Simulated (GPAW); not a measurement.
Consider K2S (Fm-3m).

```cif
data_structure
_symmetry_space_group_name_H-M 'P 1'
_symmetry_Int_Tables_number 1
_cell_length_a 5.2262
_cell_length_b 5.2262
_cell_length_c 5.2262
_cell_angle_alpha 60.000
_cell_angle_beta 60.000
_cell_angle_gamma 60.000
_cell_volume 100.94
loop_
_atom_site_label
_atom_site_type_symbol
_atom_site_fract_x
_atom_site_fract_y
_atom_site_fract_z
_atom_site_occupancy
K1 K 0.75000 0.75000 0.75000 1
K2 K 0.25000 0.25000 0.25000 1
S3 S 0.00000 0.00000 0.00000 1
```

Absorber: atom 3, with 8 K at 3.20 Å (cubic, site symmetry m-3m). Method: GPAW, LDA, full core hole (charged cell), 12-atom cell with 7.4 Å between holes, 3×3×3 k points, dipole transitions, Gaussian full width 0.9 eV up to 4 eV, rising linearly to 3.5 eV at 25 eV.

Question: Predict the near-edge structure at the S K edge.

Main maxima up to 24 eV above the zero (height): 1.6 eV (0.75), 3.5 eV (1.92), 6.9 eV (2.24), 9.8 eV (0.68), 11.9 eV (0.82) and 18.7 eV (1.37). A K edge sees empty p states on the absorber. The total-energy difference plus the lowest empty eigenvalue puts the zero at 2472.75 eV. One term is added: -16.82 eV, since the hole is spin-paired here and a spin-polarised one costs that much less in the free atom (computed apart). The photon energy is then 2455.93 eV. The functional and the charged cell's background leave an error in such absolute values: in the free atom LDA prices this hole 9.1 eV below PBE (computed apart), and PBE is itself good to a few eV.

The S K spectrum (energy from the lowest empty level; intensity scaled to a mean of 1 over the first 20 eV):

```
E (eV)  intensity
  -2.0       0.00
  -1.5       0.00
  -1.0       0.00
  -0.5       0.00
   0.0       0.01
   0.5       0.09
   1.0       0.37
   1.5       0.73
   2.0       0.59
   2.5       0.65
   3.0       1.38
   3.5       1.92
   4.0       1.20
   4.5       0.79
   5.0       1.26
   5.5       1.65
   6.0       1.80
   6.5       2.08
   7.0       2.22
   7.5       1.79
   8.0       1.09
   8.5       0.62
   9.0       0.55
   9.5       0.65
  10.0       0.68
  10.5       0.64
  11.0       0.68
  11.5       0.79
  12.0       0.82
  12.5       0.72
  13.0       0.61
  13.5       0.60
  14.0       0.64
  14.5       0.69
  15.0       0.73
  15.5       0.79
  16.0       0.87
  16.5       0.97
  17.0       1.09
  17.5       1.21
  18.0       1.32
  18.5       1.37
  19.0       1.36
  19.5       1.29
  20.0       1.20
  20.5       1.10
  21.0       1.02
  21.5       0.97
  22.0       0.96
  22.5       0.96
  23.0       0.97
  23.5       0.96
  24.0       0.94
  24.5       0.92
  25.0       0.90
  25.5       0.90
  26.0       0.91
  26.5       0.93
  27.0       0.95
  27.5       0.96
  28.0       0.95
  28.5       0.93
  29.0       0.89
  29.5       0.86
  30.0       0.81
  30.5       0.77
  31.0       0.73
```

The mesh is coarse (0.28 Å⁻¹ between points), so small maxima may be mesh ripples. Lifetime broadening is put in by hand, and intensities beyond about 20 eV depend on it and on the partial waves. The structure is a published determination, not relaxed.

Run times and hardware (GPAW, LDA, K2S, cutoff 430 eV), all on 4 MPI ranks of Arm Neoverse V2, shared host:

| run | atoms | k-mesh | spectrum's k-mesh | empty bands | core hole | wall time |
| --- | --- | --- | --- | --- | --- | --- |
| SCF | 3 | 6×6×6 | – | – | – | 3.9 s |
| core-level spectrum | 12 | 3×3×3 | 3×3×3 | 242 | FCH | 96 s |

[Banner, clock and machine lines of the logs are left out without a mark of their own.]

[Logs are printed without paths, hosts, clocks, repeated set-up lines and the standing remarks that a program may print on its own settings, such as how far it seeks lower states.]

[Hosts, paths, dates, database ids (printed as entryN), source tags and the programs' standing remarks are cut or masked in the printed files.]

[Lists of maxima count a maximum above −3 eV only where it reaches 4 % of the highest in the window and stands out from its surroundings by 2 % of it (1.5 % where it reaches 55 %); shoulders and weaker maxima are passed over, and of the rest the first, up to two pre-edge ones and the few strongest are named.]
